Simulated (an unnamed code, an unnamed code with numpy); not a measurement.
# AgBr: band edges against volume, part 4 of 4

Wanted: the band edges of AgBr over a range of volumes. The cell was relaxed beforehand at this level; its volume lies 8.0 % under that of the starting entry.

unnamed code; DFT LDA, scalar-relativistic, plane waves, PAW.

So far, gap on the ground-state mesh (eV): step 2 (tighter thresholds) 0.382; step 8 (effective masses, V/V0 1.03) 0.376; step 11 (curvature at the band edges, V/V0 0.97) 0.394; step 14 (effective masses, V/V0 0.94) 0.412; step 17 (curvature at the band edges, V/V0 0.9) 0.448.

The database entry behind the starting cell differs from later determinations by our own check (about 0.6 % short of the room-temperature cell), so it need not match the best structure at ambient conditions.

## 19. Bands over the whole zone, band mesh 16×16×16, V/V0 0.85

Input file input.yaml:

```yaml
crystal:
  lattice:
    - [0.0, 2.6446816254, 2.6446816254]
    - [2.6446816254, 0.0, 2.6446816254]
    - [2.6446816254, 2.6446816254, 0.0]
  atoms:
    - { symbol: Ag, position: [0.0, 0.0, 0.0] }
    - { symbol: Br, position: [0.5, 0.5, 0.5] }
kpoints:
  mp_grid: { grid: [10, 10, 10] }
  band_path:
    path:
      - [[0.0, 0.0, 0.0], [0.5, 0.0, 0.5], [0.625, 0.25, 0.625]]
      - [[0.375, 0.375, 0.75], [0.0, 0.0, 0.0], [0.5, 0.5, 0.5], [0.5, 0.25, 0.75], [0.5, 0.0, 0.5]]
    npoints: 8
hamiltonian:
  xc: lda
scf:
  occupations: { method: gaussian, width: 0.01 }
  n_extra_bands: 8
output:
  eigenvalues: true
  boltztrap: { nscf_kmesh: [16, 16, 16] }
checkpoint:
  read: start.run
  write: ck
  compress: false
  write_wavefunctions: false
  write_every: 100000
```

Started as:

```
dft run input.yaml --threads 4 --pin off --max-ram 8192MiB --backend cpu --events-out ev --progress --plain --runs-dir out
```

Numbers of over 12 decimals in the logs are rounded to 6 here.

The program printed:

```text
[...]
Crystal: 2 atoms, lattice volume = 36.996 Å³
Basis set: ecut = 420 eV, 725 PW (Γ)
Bands: 21, of which v1, the nominal top of the filled ones, is band 13 counted from 1 (12 counted from 0)
Symmetry: 48 space group operations
[...]
k-points: 47 of 1000
[...]
--- Band table (eV; the first three rows and the last of 47) ---
  k-point 0: bands = [... 9 lower, 8.4024, 9.7024, 9.7024, 9.7024, 13.1398, 22.4198, 22.4198, 22.4198, ... 4 higher]
  k-point 1: bands = [... 9 lower, 8.4372, 9.3444, 10.1740, 10.1740, 13.8717, 21.0948, 22.2363, 22.2363, ... 4 higher]
  k-point 2: bands = [... 9 lower, 8.5717, 9.1710, 10.9918, 10.9918, 15.1364, 19.8811, 21.2262, 21.2262, ... 4 higher]
  k-point 46: bands = [... 9 lower, 9.1403, 9.2443, 9.2957, 10.0732, 16.0757, 19.6570, 20.2922, 20.6548, ... 4 higher]
[key lines of the parts left out:]
SCF converged after 2 iterations
Free energy (F): -10152.200184 eV
Fermi energy:    12.882012 eV
```

Elapsed: 1.9 s, on 4 threads of Arm Neoverse V1, shared host; peak memory 0.31 GiB.

The electronic bands at the labelled points (eV, zero at the Fermi level of the run; v1 is the highest filled band, c1 the lowest empty one):

```
    point     v4     v3     v2     v1    c1    c2
        Γ  -4.48  -3.18  -3.18  -3.18  0.26  9.54
  halfway  -4.34  -3.02  -3.02  -2.62  3.29  6.32
        X  -4.19  -3.74  -3.74  -3.38  0.48  6.24
  halfway  -3.77  -3.68  -3.33  -3.27  1.05  6.29
        U  -3.84  -3.50  -3.20  -2.19  2.25  6.34
jump to K  -3.84  -3.50  -3.20  -2.19  2.25  6.34
  halfway  -4.05  -3.30  -2.90  -0.61  3.81  6.11
        Γ  -4.48  -3.18  -3.18  -3.18  0.26  9.54
  halfway  -4.22  -3.68  -1.48  -1.48  2.71  6.71
        L  -3.93  -3.42  -0.26  -0.26  2.44  5.75
  halfway  -3.92  -3.50  -2.06  -1.33  4.29  4.37
        W  -3.66  -3.66  -3.58  -2.78  3.77  6.73
  halfway  -3.74  -3.68  -3.63  -3.00  1.70  6.39
        X  -4.19  -3.74  -3.74  -3.38  0.48  6.24
```

The electronic bands as a text plot (rows in eV, shown from -8.0 to 4.4 only):

```
    4.1 |                     ++                      +++
    3.6 |                   ++  +                    +   +++
    3.1 |    +++           +     ++          ++     +       +
    2.6 |                                   +  +++++
    2.1 |       ++       ++                +
    1.5 |  ++           +          ++    ++                  +
    1.0 |         +    +                                      ++
    0.5 |++        ++++              ++++                       +
    0.0 |
   -0.5 |                   *****              ******
   -1.0 |                        **          **     **
   -1.5 |                  *                *        **
   -2.1 |                 *        **      *          ***
   -2.6 |  *******       *           *   **            * ****
   -3.1 |************ *******************               *    ***
   -3.6 |         *********      ****   *************************
   -4.1 |     ********   ************      **************    ****
   -4.6 |****************          ********                     *
   -5.1 | *       ******         ****    ***                   **
   -5.7 |  **          ****   *****        **                **
   -6.2 |    *           * ********         *****************
   -6.7 |     **   ********     *                       **  *****
   -7.2 |       ***        *****             **       **
   -7.7 |                                      *******
         Γ           X  U|K            Γ         L        W     X
```

The path shows an indirect gap of 0.52 eV (valence top at L, conduction bottom at Γ). The least direct gap is 2.69 eV.

## 20. Curvature at the band edges, V/V0 0.85

input.yaml, the sections that differ from step 19:

```yaml
kpoints:
  mp_grid: { grid: [10, 10, 10] }
output:
  eigenvalues: true
  eigenstates:
    kpoints:
      - [0.0, 0.0, 0.0]
      - [0.0, 0.003367313, 0.003367313]
      - [0.003367313, 0.0, 0.003367313]
      - [0.003367313, 0.003367313, 0.0]
      - [0.00238105, 0.00238105, 0.0047621]
      - [-0.00238105, 0.00238105, 0.0]
      - [0.00238105, 0.0047621, 0.00238105]
      - [-0.00238105, 0.0, 0.00238105]
      [... 151 more points cut here ...]
# crystal, hamiltonian, scf, checkpoint: as in step 19
```

The program printed:

```text
[...]
Crystal: 2 atoms, lattice volume = 36.996 Å³
Basis set: ecut = 420 eV, 725 PW (Γ)
Bands: 21, of which v1, the nominal top of the filled ones, is band 13 counted from 1 (12 counted from 0)
Symmetry: 48 space group operations
[...]
k-points: 47 of 1000
[...]
--- Band table (eV; the first three rows and the last of 47) ---
  k-point 0: bands = [... 9 lower, 8.4024, 9.7024, 9.7024, 9.7024, 13.1398, 22.4198, 22.4198, 22.4198, ... 4 higher]
  k-point 1: bands = [... 9 lower, 8.4372, 9.3444, 10.1740, 10.1740, 13.8717, 21.0948, 22.2363, 22.2363, ... 4 higher]
  k-point 2: bands = [... 9 lower, 8.5717, 9.1710, 10.9918, 10.9918, 15.1364, 19.8811, 21.2262, 21.2262, ... 4 higher]
  k-point 46: bands = [... 9 lower, 9.1403, 9.2443, 9.2957, 10.0732, 16.0757, 19.6570, 20.2922, 20.6548, ... 4 higher]
[key lines of the parts left out:]
SCF converged after 2 iterations
Free energy (F): -10152.200184 eV
Fermi energy:    12.882012 eV
```

Elapsed: 2 s, on 4 threads; peak memory 0.31 GiB.

Principal masses from central differences at 0.008 and 0.03 1/Å; none where several bands meet, where no mass tensor could be fitted or where the gap at the point is too small for a parabola. Band extrema:

```
      band  point  k1    k2    k3  valleys in the zone  degeneracy  E - E_VBM (eV)  direct gap there (eV)  m1 (m_e)  m2 (m_e)  m3 (m_e)  DOS mass of one valley (m_e)  conductivity mass (m_e)  non-parabolicity (1/eV)
conduction      Γ   0     0     0                    1           1          0.5159                  3.437      0.18      0.18      0.18                          0.18                     0.18                        -
conduction      X   0  -0.5  -0.5                    3           1          0.7365                  3.853     0.261     0.261     0.479                          0.32                    0.308                        -
   valence      L   0     0  -0.5                    4           2               0                  2.695         -         -         -                             -                        -                        -
```

At V/V0 = 0.85 the gap is 0.52 eV, from L to Γ, against 0.45 eV (L to Γ) at 0.9.

## 21. The series

This step: DFT LDA, scalar-relativistic, plane waves, PAW (unnamed code with numpy post-processing).

Series, by row:

```
V/V0  pressure (GPa)  gap (eV)  VBM  CBM  electron conductivity mass (m_e)  hole conductivity mass (m_e)
1.06           -3.16    0.3749    L    Γ                             0.174                         0.536
1.03           -1.73    0.3763    L    Γ                             0.174                         0.512
0.97            2.09    0.3941    L    Γ                             0.175                         0.473
0.94            4.61    0.4122    L    Γ                             0.176                         0.449
 0.9             8.8    0.4481    L    Γ                             0.177                         0.417
0.85           15.76    0.5159    L    Γ                              0.18                         0.379
```

Gap against pressure:

```
pressure (GPa)  gap (eV)
         -3.16     0.375
         -1.73     0.376
          2.09     0.394
          4.61     0.412
          8.80     0.448
         15.76     0.516
```

## 22. Outcome

* V/V0, first and last: 1.06 and 0.85
* pressure (GPa), first and last: -3.16 and 15.76
* gap (eV), first and last: 0.3749 and 0.5159
* electron conductivity mass (m_e), first and last: 0.174 and 0.18
* hole conductivity mass (m_e), first and last: 0.536 and 0.379

**Reading.** A parabola through the 4 points from -3.2 to 4.6 GPa with the conduction minimum at Γ gives a gap of 0.38 eV and a slope of 4 meV/GPa at zero pressure. The gap opens with pressure over the whole range. A real crystal may change phase within this range. Semilocal functionals usually give gaps that are too small, and light masses that are too light along with them. Spin–orbit coupling is left out, which can shift and split bands of the heavier elements.

[Launcher and loader lines and one remark on files are left out of these logs.]

[Logs are printed without paths, hosts, clocks, repeated set-up lines and the standing remarks that a program may print on its own settings, such as how far it seeks lower states.]

[Hosts, paths, dates, database ids (printed as entryN), source tags and the programs' standing remarks are cut or masked in the printed files.]
